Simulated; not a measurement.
# The gap of Zr3N4 (I-43d): a ladder of methods and an error budget, part 2 of 2

The study climbs from cheap functionals to G0W0 on Zr3N4 (I-43d) and then asks what each convergence step is worth.

Density functionals, hybrids, G0W0, plane waves, PAW. Known limits of the many-body steps: not at the basis limit; no spin-orbit coupling; coarse k mesh.

So far. Step 12 (G0W0, 4×4×4 mesh, 839 empty bands, screening to 180 eV …): Against the run with 4×4×4 mesh, 390 empty bands, screening to 108 eV, PAW set soft_1 files, the gap moves by +0.13 eV. Step 13 (G0W0@PBE, 2×2×2 mesh, 390 empty bands, screening to 108 …): Against the run with 4×4×4 mesh, 390 empty bands, screening to 108 eV, PAW set soft_1 files, the gap moves by −0.020 eV.

In doubt: masses and optical values from hybrid runs of this build are listed as unsure (step 14), which bears on the screening that GW takes from such a start.

## Step 14: G0W0@HSE06, 4×4×4 mesh, 390 empty bands, screening to 108 eV, PAW set soft_1 files

The same correction from a different start measures what one shot leaves open.

This step: G0W0 on HSE06, plane waves, PAW; PAW set soft_1.

input.yaml

```yaml
crystal:
  lattice:
    - [-3.37, 3.37, 3.37]
    - [3.37, -3.37, 3.37]
    - [3.37, 3.37, -3.37]
  atoms:
    - { symbol: Zr, position: [0.25, 0.625, 0.375] }
    - { symbol: Zr, position: [0.375, 0.25, 0.625] }
    - { symbol: Zr, position: [0.75, 0.875, 0.125] }
    - { symbol: Zr, position: [0.125, 0.75, 0.875] }
    - { symbol: Zr, position: [0.625, 0.375, 0.25] }
    - { symbol: Zr, position: [0.875, 0.125, 0.75] }
    - { symbol: "N", position: [0.126, 0.126, 0.126] }
    - { symbol: "N", position: [0.874, 0.5, 0.0] }
    - { symbol: "N", position: [0.5, 0.0, 0.374] }
    - { symbol: "N", position: [0.0, 0.874, 0.5] }
    - { symbol: "N", position: [0.374, 0.5, 0.0] }
    - { symbol: "N", position: [0.626, 0.626, 0.626] }
    - { symbol: "N", position: [0.0, 0.374, 0.5] }
    - { symbol: "N", position: [0.5, 0.0, 0.874] }
kpoints:
  mp_grid: { grid: [4, 4, 4] }
hamiltonian:
  xc: hse06
  pseudopotentials: { kind: paw, paw: { folder: soft_1 } }
scf:
  occupations: { method: fixed }
gw:
  n_empty_bands: 390
  ecut_chi: 108
  qp_bands: [v4, c4]
  qp_kpoints: band_edges
  screening: { model: contour_deformation }
```

The run is started by

```console
$ dft run input.yaml --threads 2 --pin off --max-ram 73728MiB --backend cuda --events-out ev --progress --plain --runs-dir out --devices 1 --max-vram 13GiB
```

Wall time 69 s (1 × NVIDIA H100 80GB HBM3 (shared by 6 runs) with 2 threads of AMD EPYC 7R13 (Zen 3), shared host); peak memory 2.4 GiB; 88 s of CPU time.

Numbers from this step:

```yaml
bands_summed: 446
rpa_eps_infinity_on_this_mesh_eigenvalues: 8.696, 8.696, 8.696
plane_waves_in_the_screening_matrix: 381
g0w0_gap_on_the_mesh: 1.363 eV
k_of_the_valence_top: 0, 0, 0
k_of_the_conduction_bottom: 0, 0, 0
starting_gap_on_the_mesh: 1.571 eV
least_direct_g0w0_gap_on_the_computed_points: 1.363 eV
```

Against the run with 4×4×4 mesh, 390 empty bands, screening to 108 eV, PAW set soft_1 files on PBE, the gap moves by +0.24 eV, while the start moved by +0.88 eV.

## Step 15: G0W0@PBE, 4×4×4 mesh, 390 empty bands, screening to 108 eV, plasmon pole, PAW set soft_1 files

A plasmon pole stands in for the full frequency dependence of the screening; this run shows what that costs in accuracy.

This step: G0W0 on PBE, plane waves, PAW; PAW set soft_1.

input.yaml, as its differences from that of step 14:

```diff
@@ -23,3 +23,3 @@
 hamiltonian:
-  xc: hse06
+  xc: pbe
   pseudopotentials: { kind: paw, paw: { folder: soft_1 } }
@@ -32,2 +32,2 @@
   qp_kpoints: band_edges
-  screening: { model: contour_deformation }
+  screening: { model: godby_needs }
```

Wall time 34 s (1 × NVIDIA H100 80GB HBM3 (shared by 6 runs) with 2 threads); peak memory 2.6 GiB; 55 s of CPU time.

This step gave:

- bands summed: 446
- plasmon-pole fit frequency: 31.76 eV
- RPA ε∞ on this mesh (eigenvalues): 11.90, 11.90, 11.90
- plane waves in the screening matrix: 381
- G0W0 gap on the mesh: 1.059 eV
- k of the valence top: 0, 0, 0
- k of the conduction bottom: 0, 0, 0
- starting gap on the mesh: 0.6894 eV
- least direct G0W0 gap on the computed points: 1.059 eV

Against the run with 4×4×4 mesh, 390 empty bands, screening to 108 eV, PAW set soft_1 files, the gap moves by −0.06 eV.

## Step 16: G0W0@PBE, 4×4×4 mesh, 390 empty bands, screening to 108 eV, hard PAW files

Other atomic data (hard PAW) test the pseudisation: the cutoff goes from 420 to 870 eV, with the same valence electrons.

This step: G0W0 on PBE, plane waves, PAW.

input.yaml, as its differences from that of step 15:

```diff
@@ -24,3 +24,3 @@
   xc: pbe
-  pseudopotentials: { kind: paw, paw: { folder: soft_1 } }
+  pseudopotentials: { kind: paw, source: dft }
 scf:
@@ -32,2 +32,2 @@
   qp_kpoints: band_edges
-  screening: { model: godby_needs }
+  screening: { model: contour_deformation }
```

Run time: 36 s. Hardware: 1 × NVIDIA H100 80GB HBM3 (shared by 6 runs) with 2 threads; peak memory 2.4 GiB.

This step gave:

| Item | Value |
| --- | --- |
| bands summed | 446 |
| RPA ε∞ on this mesh (eigenvalues) | 11.90, 11.90, 11.90 |
| plane waves in the screening matrix | 381 |
| G0W0 gap on the mesh | 1.117 eV |
| k of the valence top | 0, 0, 0 |
| k of the conduction bottom | 0, 0, 0 |
| starting gap on the mesh | 0.6881 eV |
| least direct G0W0 gap on the computed points | 1.117 eV |

Against the run with 4×4×4 mesh, 390 empty bands, screening to 108 eV, PAW set soft_1 files, the gap moves by −0.002 eV.

## Step 17: G0W0@LDA, 4×4×4 mesh, 390 empty bands, screening to 108 eV, PAW set soft_1 files

This step: G0W0 on LDA, plane waves, PAW; PAW set soft_1.

input.yaml, as its differences from that of step 16:

```diff
@@ -23,4 +23,4 @@
 hamiltonian:
-  xc: pbe
-  pseudopotentials: { kind: paw, source: dft }
+  xc: lda
+  pseudopotentials: { kind: paw, paw: { folder: soft_1 }, xc_functional: pbe }
 scf:
```

Wall time 23 s (1 × NVIDIA H100 80GB HBM3 (shared by 6 runs) with 2 threads); peak memory 1.6 GiB; 28 s of CPU time.

Numbers from this step:

```
bands summed                                 : 446
RPA ε∞ on this mesh (eigenvalues)            : 12.17, 12.17, 12.17
plane waves in the screening matrix          : 381
G0W0 gap on the mesh                         : 1.183 eV
k of the valence top                         : 0, 0, 0
k of the conduction bottom                   : 0, 0, 0
starting gap on the mesh                     : 0.6213 eV
least direct G0W0 gap on the computed points : 1.183 eV
```

Against the run with 4×4×4 mesh, 390 empty bands, screening to 108 eV, PAW set soft_1 files on HSE06, the gap moves by −0.18 eV, while the start moved by −0.95 eV.

## Step 18: The ladder

Times are wall times on 1 × NVIDIA H100 80GB HBM3 (shared by 6 runs) with 2 threads of AMD EPYC 7R13 (Zen 3), shared host, good to a factor of about two. G0W0 rows are gaps on the mesh, lowered by the amount that the mesh misses the start's edges, a rough step that assumes the same correction there.

| level | gap (eV) | least direct gap (eV) | time |
| --- | --- | --- | --- |
| PBE | 0.69 | 0.69 | 9.9 s |
| LDA | 0.62 | 0.62 | 6.5 s |
| PBEsol | 0.62 | 0.62 | 3.9 s |
| PBE+SOC | 0.66 | 0.66 | 6.4 s |
| HSE06 | 1.57 | 1.57 | 35 s |
| PBE0 | 2.27 | 2.27 | 33 s |
| DDH-PBE0 | 1.18 | 1.18 | 55 s |
| G0W0@PBE (137 empty bands) | 1.03 | - | 9.5 s |
| G0W0@PBE (390 empty bands) | 1.12 | - | 20 s |
| G0W0@PBE (839 empty bands) | 1.25 | - | 68 s |
| G0W0@PBE (390 empty bands, 2×2×2) | 1.10 | - | 7.2 s |
| G0W0@HSE06 (390 empty bands) | 1.36 | - | 69 s |
| G0W0@PBE (390 empty bands, plasmon pole) | 1.06 | - | 34 s |
| G0W0@PBE (390 empty bands, hard PAW) | 1.12 | - | 36 s |
| G0W0@LDA (390 empty bands) | 1.18 | - | 23 s |

## Step 19: Adding up the best estimate

| term | eV | running total (eV) |
| --- | --- | --- |
| G0W0 on the mesh, top rung | 1.254 | 1.254 |
| to the limit, by a line in one over the bands through the two top rungs | +0.134 | 1.388 |
| spin-orbit change, from PBE | −0.026 | 1.362 |

Changes that are not added in, each against a run with equal bands and cutoff:

| change | eV |
| --- | --- |
| the coarser 2×2×2 mesh (change of the correction alone) | −0.02 |
| start HSE06 | +0.24 |
| plasmon pole in place of full frequency | −0.06 |
| hard PAW files | −0.002 |
| start LDA | +0.06 |

## Step 20: Summary of results

* PBE gap: 0.69 eV, direct
* HSE06: 1.57 eV
* PBE0: 2.27 eV
* DDH-PBE0: 1.18 eV
* G0W0, top rung on the mesh: 1.25 eV
* best estimate, G0W0@PBE with spin-orbit change: 1.36 eV
* GW settings of the top rung: 4×4×4 mesh, 839 empty bands, screening to 180 eV, PAW set soft_1 files
* known limits: one-shot GW, static lattice; coarse k mesh

**Reading.** The best estimate for G0W0@PBE is 1.36 eV, direct on the mesh, against 0.66 eV at the start (both with spin-orbit coupling). The pair of rungs below gives a limit −0.20 eV away. Of the changes left open the largest, +0.24 eV, comes from starting at HSE06. Among the functionals HSE06 comes nearest: +0.18 eV from the estimate without its spin-orbit term (1.39 eV). DDH-PBE0 is about as near. The RPA ε∞ on the GW mesh averages 11.9 against 12.3 from perturbation theory, which takes a denser mesh of its own and holds the xc response as well. All runs took 7.4 min, 60 % of it in G0W0. The 4×4×4 mesh is coarse for this cell (its supercell is 23 Å along the shortest edge). The RPA ε∞ on it, from the PBE start, is 11.87; such meshes misread the long-range screening, most where the gap is narrow.

[Paths, hosts, dates, memory and timing lines, banners, echoed tables and standing remarks are left out of the program output.]

[Logs are printed without paths, hosts, clocks, repeated set-up lines and the standing remarks that a program may print on its own settings, such as how far it seeks lower states.]

[Runs of the session that timed out or met a known fault of the program may be left out.]

[Cells called generated may have been cut or substituted from an entry of the Crystallography Open Database or the Materials Project.]

[Hosts, paths, dates, database ids (printed as entryN), source tags and the programs' standing remarks are cut or masked in the printed files.]
